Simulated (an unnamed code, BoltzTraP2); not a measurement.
# Band extrema and thermoelectric coefficients of SrAlGeH

Aim: where do the bands of SrAlGeH have their extrema, how heavy are electrons and holes, and what Seebeck coefficient follows?

Main program and level: unnamed code; DFT LDA, scalar-relativistic, plane waves, PAW.

### 1. The structure

It takes space group P3m1 (No. 156, trigonal). The conventional cell has a = 4.266 Å, b = 4.266 Å, c = 4.967 Å, α = 90.00°, β = 90.00°, γ = 120.00°. Nearest to Sr lie 3 H at 2.51 Å. Nearest to Al lie 1 H at 1.75 Å and 3 Ge at 2.52 Å. Nearest to Ge lie 3 Al at 2.52 Å. H has 1 Al at 1.75 Å and 3 Sr at 2.51 Å nearest. Farther neighbours are not listed.

Structure file:

```cif
data_structure
_symmetry_space_group_name_H-M 'P 1'
_symmetry_Int_Tables_number 1
_cell_length_a 4.2658
_cell_length_b 4.2658
_cell_length_c 4.9673
_cell_angle_alpha 90.000
_cell_angle_beta 90.000
_cell_angle_gamma 120.000
_cell_volume 78.28
loop_
_atom_site_label
_atom_site_type_symbol
_atom_site_fract_x
_atom_site_fract_y
_atom_site_fract_z
_atom_site_occupancy
Sr1 Sr 0.33333 0.66667 0.00460 1
Al2 Al 0.00000 0.00000 0.45805 1
Ge3 Ge 0.66667 0.33333 0.56130 1
H4 H 0.00000 0.00000 0.10525 1
```

### 2. A first look on a coarse mesh

A coarse mesh with broad smearing shows cheaply whether there is a gap and how far the cell is from rest. The later settings follow from it.

input.yaml

```yaml
crystal:
  lattice:
    - [4.26579, 0.0, 0.0]
    - [-2.132895, 3.694283, 0.0]
    - [0.0, 0.0, 4.967268]
  atoms:
    - { symbol: Sr, position: [0.333333, 0.666667, 0.004601] }
    - { symbol: Al, position: [0.0, 0.0, 0.458049] }
    - { symbol: Ge, position: [0.666667, 0.333333, 0.561296] }
    - { symbol: H, position: [0.0, 0.0, 0.105252] }
kpoints:
  mp_grid: { grid: [6, 6, 4] }
hamiltonian:
  xc: lda
scf:
  occupations: { method: gaussian, width: 0.1 }
output:
  forces: true
  stress: true
  eigenvalues: true
```

The run is started by

```sh
$ dft run input.yaml --threads 2 --pin off --max-ram 5120MiB --backend cpu --events-out ev --progress --plain --runs-dir out
```

Numbers of over 12 decimals in the logs are rounded to 6 here.

What it wrote:

```text
Warning: the atoms were moved onto the symmetric positions of the space group found under crystal.symmetry.tolerance 1.0e-5 (fractional; no operation is sought that the atoms, as they stand in a round, miss by more than twice it, and no atom is moved by as much as it), and the run uses the moved positions. Before a round's move an operation carried an atom to 4.27e-6 Å from where it should land, the largest such dist [...]
Engine: dft, x86_64-unknown-linux-gnu
Pseudopotentials: kind: paw
Pseudopotential: Sr, paw, valence charge 10, recommended cutoff 420 eV (normal), Sr.paw
Pseudopotential: Al, paw, valence charge 3, recommended cutoff 420 eV (normal), Al.paw
Pseudopotential: Ge, paw, valence charge 14, recommended cutoff 420 eV (normal), Ge.paw
Pseudopotential: H, paw, valence charge 1, recommended cutoff 420 eV (normal), H.paw
Functional definition: SPW92
  exchange = slater_x
  correlation = pw_c
Crystal: 4 atoms, lattice volume = 78.279 Å³
Basis set: ecut = 420 eV, 1499 PW (Γ)
Bands: 18, of which v1, the nominal top of the filled ones, is band 14 counted from 1 (13 counted from 0)
Symmetry: 6 space group operations
Space group: P3m1 (ITA 156), of the structure as read, at distance tolerance 4.3e-5 Å
k-points: 24 of 144 (time reversal used)
Non-local potential: Sr, projectors of the file, l = 0: 3, l = 1: 2, l = 2: 2
Non-local potential: Al, projectors of the file, l = 0: 2, l = 1: 2, l = 2: 1
Non-local potential: Ge, projectors of the file, l = 0: 2, l = 1: 2, l = 2: 3, l = 3: 1
Non-local potential: H, projectors of the file, l = 0: 2, l = 1: 1
PAW form: soft (Blöchl's): semilocal exchange-correlation on the pseudo side does not see the compensation charge
PAW frozen core: Sr, regenerated for the run's functional, and the local potential with it (the file was generated under x = pbe(κ = 0.804, μ = 0.219515), c = pbe(β = 0.066725))
PAW frozen core: Al, regenerated for the run's functional, and the local potential with it (the file was generated under x = pbe(κ = 0.804, μ = 0.219515), c = pbe(β = 0.066725))
PAW frozen core: Ge, regenerated for the run's functional, and the local potential with it (the file was generated under x = pbe(κ = 0.804, μ = 0.219515), c = pbe(β = 0.066725))
PAW one-centre angular grid: Sr, 110 points (default); XC on 64 Gauss nodes
PAW one-centre angular grid: Al, 110 points (default); XC on 64 Gauss nodes
PAW one-centre angular grid: Ge, 590 points (default); XC on 64 Gauss nodes
PAW one-centre angular grid: H, 110 points (default); XC on 64 Gauss nodes
Initial density: superposition of atomic densities (neutral atoms: chi_scale 0, normalization atom), corrected by the library's trained network
Initial wavefunctions: pseudopotential atomic-orbital guess
Functional: x = slater, c = lda
SCF iter   1: F=—  HF=-8190.789178 eV  |F-HF|=—  |Δ(HF+E_count)|=         —  Δρ=6.53e-3  dr2=2.15e-2  ethr=1.77e-3  ⟨swp⟩=6.9  Hψ=2572  notcnv=0
preconditioner: auto → Resta (q_TF=auto, 2.299 Å⁻¹)  ε∞=4.7  [insulator: Δε(μ)=0.614 eV  Ē_g=6.928 eV  σ=0.100 eV  W_gap=1.00  n_scr=20 (ndim 8)  ℏωp=13.3 eV  f_vac=0.000  D(μ)=0.00/eV (n_scr^D=0)  ε∞_Penn≈4.7]
SCF iter   2: F=—  HF=-8190.783986 eV  |F-HF|=—  |Δ(HF+E_count)|=   5.19e-3  Δρ=3.22e-3  dr2=5.79e-3  ethr=7.68e-5  ⟨swp⟩=2.0  Hψ=685  notcnv=0
SCF iter   3: F=—  HF=-8190.782486 eV  |F-HF|=—  |Δ(HF+E_count)|=   1.50e-3  Δρ=4.72e-4  dr2=1.52e-4  ethr=2.07e-5  ⟨swp⟩=2.3  Hψ=578  notcnv=0
SCF iter   4: F=—  HF=-8190.782467 eV  |F-HF|=—  |Δ(HF+E_count)|=   1.82e-5  Δρ=1.45e-4  dr2=1.58e-5  ethr=5.43e-7  ⟨swp⟩=2.0  Hψ=751  notcnv=0
SCF iter   5: F=—  HF=-8190.782468 eV  |F-HF|=—  |Δ(HF+E_count)|=   4.18e-7  Δρ=7.35e-5  dr2=3.36e-6  ethr=5.64e-8  ⟨swp⟩=2.0  Hψ=744  notcnv=0
SCF iter   6: F=—  HF=-8190.782464 eV  |F-HF|=—  |Δ(HF+E_count)|=   3.77e-6  Δρ=1.98e-5  dr2=3.27e-7  ethr=1.20e-8  ⟨swp⟩=2.0  Hψ=744  notcnv=0
SCF iter   7: F=-8190.782464 eV  HF=-8190.782464 eV  |F-HF|=3.46e-9  |Δ(HF+E_count)|=   1.73e-9  Δρ=3.78e-6  dr2=1.09e-8  ethr=3.57e-10  ⟨swp⟩=7.0  Hψ=2277  notcnv=0
SCF 1 converged in 7 iterations: F = -8190.782464 eV  dr2 = 1.09e-8
  greatest PAW one-centre occupation: 0.998 electrons in one spin orbital (limit 2), on the Ge atom at site 2 (counted from 0), in its partial waves of l = 2
SCF converged after 7 iterations
Free energy (F): -8190.782464 eV
Harris-Foulkes:  -8190.782464 eV  (|F-HF|=3.46e-9)
Internal energy: -8190.782464 eV  (E = F + TS)
E sigma→0 (E₀):  -8190.782464 eV
Entropy (-TS):   -0.000000 eV (-0.000 meV/atom)
Fermi energy:    7.606725 eV
--- Per-component energies (eV) ---
  E_band       = -245.975527
  E_kinetic    = 393.483875
  E_local      = -3321.847965  (includes V_loc(G=0)·N_el)
  E_nonlocal   = 639.371869
  E_hartree    = 1338.272542
  E_xc         = -295.080598
  E_vxc        = -267.966493  (∫ρ·V_xc dr)
  E_paw        = -4982.351256  (= ΣΔE_a)
  E_vpaw       = -365.561663  (= ΣTr[D̂ρ^β])
  E_aug_tail   = -0.000883  (compensation charges beyond the density's cutoff)
  E_ewald      = -1964.888226
  E_core_change = 2.258178  (= ΣΔE_core)
  E_smearing   = -0.000000  (= −TS)
  E_closure    = 0.000000  (closes the sum)
  Σ components = -8190.782464   (vs F -8190.782464, Δ=0.00e0)
--- Forces (eV/Å), atoms counted from 1 ---
  atom   1  Sr    -0.00000000    -0.00000000    -0.06590982
  atom   2  Al     0.00000000     0.00000000     0.06300714
  atom   3  Ge     0.00000000    -0.00000000     0.00886322
  atom   4  H     -0.00000000    -0.00000000    -0.00595476
  max |Σ_I F_I| component: 5.78e-6 eV/Å
--- Stress (GPa, compression-positive) ---
       -3.892563       0.000000      -0.000000
        0.000000      -3.892563       0.000000
       -0.000000      -0.000000      -3.354536
  P = ⅓ Tr σ = -3.7132 GPa (-37.132 kbar)
--- Band table (eV; the first three rows and the last of 24) ---
  k-point 0: bands = [... 10 lower, 2.6608, 5.8638, 6.6942, 6.6942, 8.5195, 10.4078, 10.4078, 11.6313]
  k-point 1: bands = [... 10 lower, 1.9393, 6.5343, 6.8763, 6.8763, 8.7434, 9.5880, 9.5880, 10.7503]
  k-point 2: bands = [... 10 lower, 1.2872, 7.1064, 7.1064, 7.2803, 8.6222, 9.1592, 9.1592, 10.0310]
  k-point 23: bands = [... 10 lower, 1.2623, 3.4871, 4.4089, 6.0736, 9.3650, 11.0807, 12.2610, 12.2719]
```

Wall time 2.3 s (2 threads of Intel Xeon Platinum 8488C (Sapphire Rapids), shared host); peak memory 0.42 GiB.

In the SCF lines HF is the Harris–Foulkes energy and dr2 the Hartree energy of the density residual, in eV; the loop may stop once dr2 is under the threshold and the program's other checks hold. Hψ counts applications of the Hamiltonian.

A gap read on the k-mesh alone can miss the band edges.

Numbers from this step:

```
free energy                         : -8190.7825 eV
pressure                            : -3.713 GPa
energy per atom                     : -2047.6956 eV
volume per atom                     : 19.57 Å³
VBM k                               : 0, 0, -0.5
CBM k                               : 0, -0.5, 0
gap on the ground-state mesh        : 0.6692 eV
direct gap on the ground-state mesh : 1.326 eV
```

Force by atom:

```
atom  x (eV/Å)  y (eV/Å)  z (eV/Å)    size
 Sr1    0.0000    0.0000   -0.0659  0.0659
 Al2    0.0000    0.0000    0.0630  0.0630
 Ge3    0.0000    0.0000    0.0089  0.0089
  H4    0.0000    0.0000   -0.0060  0.0060
```

The cell starts stretched (-3.7 GPa), and the mesh shows a gap of 0.67 eV.

### 3. Relaxation, k-mesh 9×9×6

Band edges move by tens of meV for each per cent of volume, so cell and ions are relaxed before anything is read from the bands.

input.yaml, the sections that differ from step 2:

```yaml
kpoints:
  mp_grid: { grid: [9, 9, 6] }
scf:
  occupations: { method: gaussian, width: 0.02 }
relax:
  adjacent_minimum: "off"
  f_tol: 0.005
  max_steps: 80
  cell: { stress_tol: 0.05 }
# crystal, hamiltonian, output: as in step 2
```

What it wrote:

```text
[...]
Crystal: 4 atoms, lattice volume = 78.279 Å³
Basis set: ecut = 420 eV, 1499 PW (Γ)
Bands: 18, of which v1, the nominal top of the filled ones, is band 14 counted from 1 (13 counted from 0)
Symmetry: 6 space group operations
[...]
k-points: 62 of 486 (time reversal used)
[...]
SCF iter   1: F=—  HF=-8190.798207 eV  |F-HF|=—  |Δ(HF+E_count)|=         —  Δρ=6.58e-3  dr2=2.19e-2  ethr=1.77e-3  ⟨swp⟩=7.7  Hψ=7009  notcnv=0
[...]
SCF iter   7: F=-8190.791284 eV  HF=-8190.791284 eV  |F-HF|=5.96e-9  |Δ(HF+E_count)|=   9.18e-9  Δρ=5.07e-6  dr2=1.62e-8  ethr=3.57e-10  ⟨swp⟩=6.1  Hψ=5533  notcnv=0
SCF 1 converged in 7 iterations: F = -8190.791284 eV  dr2 = 1.62e-8
[...]
relax step   1: F+E_penalty+E_count = -8190.79128392 eV  Δ(F+E_penalty+E_count) = +0.000e0 eV  max|allowed force component| = 6.654e-2 eV/Å  Δτ_max = 0.0000 Å  P = -3.692 GPa  Ω = 78.279 Å³  (7 SCF iters, dr2 threshold 1.00e-7 eV, accepted)
Crystal: 4 atoms, lattice volume = 70.834 Å³
Basis set: ecut = 420 eV, 1377 PW (Γ)
[...]
iter 1 solved again at ethr=2.84e-4 eV; its pass at ethr=3.10e-3 eV (dr2=7.96e-2 eV) is discarded
[...]
SCF iter   6: F=-8190.804033 eV  HF=-8190.804033 eV  |F-HF|=1.20e-8  |Δ(HF+E_count)|=   4.05e-8  Δρ=1.28e-5  dr2=1.14e-7  ethr=1.43e-9  ⟨swp⟩=7.0  Hψ=6029  notcnv=0
SCF 2 converged in 6 iterations: F = -8190.804033 eV  dr2 = 1.14e-7
relax step   2: F+E_penalty+E_count = -8190.80403333 eV  Δ(F+E_penalty+E_count) = -1.275e-2 eV  max|allowed force component| = 6.177e-1 eV/Å  Δτ_max = 0.1072 Å  P = +1.798 GPa  Ω = 70.834 Å³  energy of the carried Pulay correction = +2.111e-3 eV  (6 SCF iters, dr2 threshold 4.00e-7 eV, accepted)
Crystal: 4 atoms, lattice volume = 71.308 Å³
Basis set: ecut = 420 eV, 1389 PW (Γ)
[...]
SCF iter   6: F=-8190.824527 eV  HF=-8190.824527 eV  |F-HF|=9.63e-8  |Δ(HF+E_count)|=   1.99e-7  Δρ=2.18e-5  dr2=2.16e-7  ethr=1.43e-9  ⟨swp⟩=7.0  Hψ=5989  notcnv=0
SCF 3 converged in 6 iterations: F = -8190.824527 eV  dr2 = 2.16e-7
relax step   3: F+E_penalty+E_count = -8190.82452662 eV  Δ(F+E_penalty+E_count) = -2.049e-2 eV  max|allowed force component| = 5.300e-1 eV/Å  Δτ_max = 0.1939 Å  P = +0.802 GPa  Ω = 71.308 Å³  energy of the carried Pulay correction = +1.971e-3 eV  (6 SCF iters, dr2 threshold 4.00e-7 eV, accepted)
[...]
relax step   4: F+E_penalty+E_count = -8190.86081409 eV  Δ(F+E_penalty+E_count) = -3.629e-2 eV  max|allowed force component| = 1.127e-1 eV/Å  Δτ_max = 0.0929 Å  P = -0.365 GPa  Ω = 72.779 Å³  energy of the carried Pulay correction = +1.540e-3 eV  (6 SCF iters, dr2 threshold 4.00e-7 eV, accepted)
[...]
relax step   5: F+E_penalty+E_count = -8190.86284061 eV  Δ(F+E_penalty+E_count) = -2.027e-3 eV  max|allowed force component| = 5.019e-2 eV/Å  Δτ_max = 0.0170 Å  P = -0.170 GPa  Ω = 72.352 Å³  energy of the carried Pulay correction = +1.664e-3 eV  (5 SCF iters, dr2 threshold 4.00e-7 eV, accepted)
[...]
relax step   6: F+E_penalty+E_count = -8190.86374341 eV  Δ(F+E_penalty+E_count) = -9.028e-4 eV  max|allowed force component| = 1.517e-2 eV/Å  Δτ_max = 0.0089 Å  P = -0.013 GPa  Ω = 72.281 Å³  energy of the carried Pulay correction = +1.685e-3 eV  (4 SCF iters, dr2 threshold 3.25e-7 eV, accepted)
[...]
relax step   7: F+E_penalty+E_count = -8190.86381864 eV  Δ(F+E_penalty+E_count) = -7.523e-5 eV  max|allowed force component| = 9.846e-3 eV/Å  Δτ_max = 0.0042 Å  P = -0.014 GPa  Ω = 72.322 Å³  energy of the carried Pulay correction = +1.673e-3 eV  (4 SCF iters, dr2 threshold 3.38e-8 eV, accepted)
[...]
relax step   8: F+E_penalty+E_count = -8190.86382768 eV  Δ(F+E_penalty+E_count) = -9.037e-6 eV  max|allowed force component| = 1.742e-4 eV/Å  Δτ_max = 0.0013 Å  P = +0.002 GPa  Ω = 72.323 Å³  energy of the carried Pulay correction = +1.673e-3 eV  (4 SCF iters, dr2 threshold 6.06e-9 eV, accepted)
[...]
SCF iter   5: F=-8190.862475 eV  HF=-8190.862475 eV  |F-HF|=9.09e-13  |Δ(HF+E_count)|=  2.27e-11  Δρ=2.02e-7  dr2=1.12e-11  ethr=1.00e-12  ⟨swp⟩=4.0  Hψ=5713  notcnv=0
SCF 9 converged in 5 iterations: F = -8190.862475 eV  dr2 = 1.12e-11
relax step   9: F+E_penalty+E_count = -8190.86247452 eV  Δ(F+E_penalty+E_count) = +1.353e-3 eV  max|allowed force component| = 2.493e-4 eV/Å  Δτ_max = 0.0000 Å  P = -0.013 GPa  Ω = 72.323 Å³  stress off target by 1.72e-2 GPa  SCF on the basis re-selected at this cell (its energy is not comparable with the rows above)  (5 SCF iters)
basis re-selected at this cell: Δ(F+E_penalty+E_count) = +1.353e-3 eV, ΔP = -0.015 GPa vs the last step (what re-selecting the basis moved, of the pressure what is left beyond the Pulay correction that the steps carried, after the strain that the cell walked since its last selection, with what the two solves' SCF thresholds leave and, on support functions, any second-order correction that the steps lacked; it is no measure of the basis error at this ecutwfc). The dense FFT grid was sized anew with the basis: this SCF ran on 30×30×32 points, the steps before it on 30×30×36, so part of this shift can come from that change (see relax.cell in the input reference). [rest of the remark cut]
SCF converged after 5 iterations
Free energy (F): -8190.862475 eV
[...]
Internal energy: -8190.862475 eV  (E = F + TS)
E sigma→0 (E₀):  -8190.862475 eV
Fermi energy:    8.441970 eV
[...]
--- Forces (eV/Å), atoms counted from 1 ---
  atom   1  Sr     0.00000000    -0.00000000    -0.00018475
  atom   2  Al     0.00000000     0.00000000     0.00003447
  atom   3  Ge     0.00000000    -0.00000000     0.00024951
  atom   4  H      0.00000000    -0.00000000    -0.00009835
  max |Σ_I F_I| component: 8.86e-7 eV/Å
--- Stress (GPa, compression-positive) ---
       -0.011230       0.000000       0.000000
        0.000000      -0.011230       0.000000
        0.000000       0.000000      -0.017167
  P = ⅓ Tr σ = -0.0132 GPa (-0.132 kbar)
--- Band table (eV; the first three rows and the last of 62) ---
  k-point 0: bands = [... 10 lower, 3.5404, 6.7015, 7.3370, 7.3370, 9.4373, 11.2738, 11.2738, 12.6034]
  k-point 1: bands = [... 10 lower, 3.1013, 7.0731, 7.4370, 7.4370, 9.6169, 10.6944, 10.6944, 12.1570]
  k-point 2: bands = [... 10 lower, 2.3208, 7.6732, 7.6732, 7.7748, 9.8736, 10.0998, 10.0998, 11.2271]
  k-point 61: bands = [... 10 lower, 1.9811, 4.1097, 5.0989, 6.8096, 10.4192, 12.1573, 13.3458, 13.3497]
--- Relaxed structure (8 steps of the walk, 8 accepted, 1 SCFs on fresh bases) ---
  F+E_penalty+E_count = -8190.86247452 eV   max|allowed force component| = 2.493e-4 eV/Å   (the final SCF, on the basis selected at the relaxed cell)
  cell:  # Å, volume = 72.3226 Å³
    - [4.190084, 0, -3.289683089838586e-17]
    - [-2.095042, 3.628719, 1.6448415449192927e-17]
    - [-3.830647184326628e-17, 0, 4.756616]
  atoms:
    - { symbol: Sr, position: [0.333333, 0.666667, 0.0065536] }
    - { symbol: Al, position: [8.342726772115763e-19, 0, 0.463638] }
    - { symbol: Ge, position: [0.666667, 0.333333, 0.562613] }
    - { symbol: H, position: [-1.3223795634165066e-18, 0, 0.096394] }
```

The job ended after 29 s (2 threads; peak memory 0.49 GiB).

Step by step:

```
step  energy less that of the first step (eV)  largest force component (eV/Å)  pressure (GPa)  volume (Å³)
   1                                   0.0000                          0.0665           -3.69        78.28
   2                                  -0.0127                          0.6177            1.80        70.83
   3                                  -0.0332                          0.5300            0.80        71.31
   4                                  -0.0695                          0.1127           -0.36        72.78
   5                                  -0.0716                          0.0502           -0.17        72.35
   6                                  -0.0725                          0.0152           -0.01        72.28
   7                                  -0.0725                          0.0098           -0.01        72.32
   8                                  -0.0725                          0.0002            0.00        72.32
  9*                                  -0.0712                          0.0002           -0.01        72.32
```

Relaxation steps marked * repeat the geometry before them on a plane-wave basis chosen anew for their cell, so energy and pressure can jump there.

Forces are held to the 6 operations that the run works with; a distortion that breaks them can't arise in this run.

```
conventional cell, symmetrised  before  after  change
                         a (Å)   4.266  4.190  -1.8 %
                         b (Å)   4.266  4.190  -1.8 %
                         c (Å)   4.967  4.757  -4.2 %
              volume (Å³/atom)   19.57  18.08  -7.6 %
```

The atoms that moved most (Å, as changes of fractional coordinates times the final cell):

```
atom     dx     dy      dz  length
  H4  0.000  0.000  -0.042   0.042
 Al2  0.000  0.000   0.027   0.027
 Sr1  0.000  0.000   0.009   0.009
 Ge3  0.000  0.000   0.006   0.006
```

This step gave:

```yaml
free_energy: -8190.8625 eV
pressure: -0.01321 GPa
energy_per_atom: -2047.7156 eV
volume_per_atom: 18.08 Å³
cbm_k: 0, 0.4444, 0.1667
gap_on_the_ground_state_mesh: 0.4740 eV
direct_gap_on_the_ground_state_mesh: 1.379 eV
```

The relaxation ends with a largest force component of 2.5e-4 eV/Å and a pressure of -0.01 GPa.

### 4. Relaxation, k-mesh 12×12×8

This relaxation starts from the cell in which the run before ended, with a plane-wave basis chosen for that cell.

input.yaml, the sections that differ from step 3:

```yaml
crystal:
  lattice:
    - [4.1900835809, 0.0, 0.0]
    - [-2.0950417905, 3.628718825, 0.0]
    - [0.0, 0.0, 4.7566158815]
  atoms:
    - { symbol: Sr, position: [0.3333333333, 0.6666666667, 0.0065535984] }
    - { symbol: Al, position: [0.0, 0.0, 0.463637694] }
    - { symbol: Ge, position: [0.6666666667, 0.3333333333, 0.5626131719] }
    - { symbol: H, position: [0.0, 0.0, 0.0963935357] }
kpoints:
  mp_grid: { grid: [12, 12, 8] }
output:
  forces: true
  stress: true
  eigenvalues: true
  write_density: true
  write_potential: true
  elf: true
  volumetric_format: npy
# hamiltonian, scf, relax: as in step 3
```

What it wrote:

```text
[...]
Crystal: 4 atoms, lattice volume = 72.323 Å³
Basis set: ecut = 420 eV, 1401 PW (Γ)
Bands: 18, of which v1, the nominal top of the filled ones, is band 14 counted from 1 (13 counted from 0)
Symmetry: 6 space group operations
[...]
k-points: 131 of 1152 (time reversal used)
[...]
--- Relaxed structure (1 steps of the walk, 1 accepted, 1 SCFs on fresh bases) ---
[...]
cell:  # Å, volume = 72.3226 Å³
    - [4.190084, 2.8867423426860146e-11, 0.0]
    - [-2.095042, 3.628719, 0.0]
    - [0.0, 0.0, 4.7566158815]
  atoms:
    - { symbol: Sr, position: [0.333333, 0.666667, 0.0065535984] }
    - { symbol: Al, position: [0.0, 0.0, 0.463638] }
    - { symbol: Ge, position: [0.666667, 0.333333, 0.562613] }
    - { symbol: H, position: [0.0, 0.0, 0.096394] }
[key lines of the parts left out:]
SCF converged after 5 iterations
Free energy (F): -8190.862989 eV
Fermi energy:    8.475234 eV
P = ⅓ Tr σ = -0.0103 GPa (-0.103 kbar)
```

Run time: 13 s. Hardware: 2 threads; peak memory 0.57 GiB.

Little changed from the start: no atom moved by 0.005 Å and no cell edge by 0.1 %.

Numbers from this step:

* free energy: -8190.8630 eV
* pressure: -0.01034 GPa
* energy per atom: -2047.7157 eV
* CBM k: 0, -0.5, 0.125
* gap on the ground-state mesh: 0.5407 eV
* direct gap on the ground-state mesh: 1.382 eV

For the gap on the ground-state mesh, step 3 gave 0.474 eV; this run, with k-mesh 12×12×8, gives 0.541 eV.

(Continued in part 2 of 4.)

[Launcher and loader lines and one remark on files are left out of these logs.]

[Logs are printed without paths, hosts, clocks, repeated set-up lines and the standing remarks that a program may print on its own settings, such as how far it seeks lower states.]

[Hosts, paths, dates, database ids (printed as entryN), source tags and the programs' standing remarks are cut or masked in the printed files.]
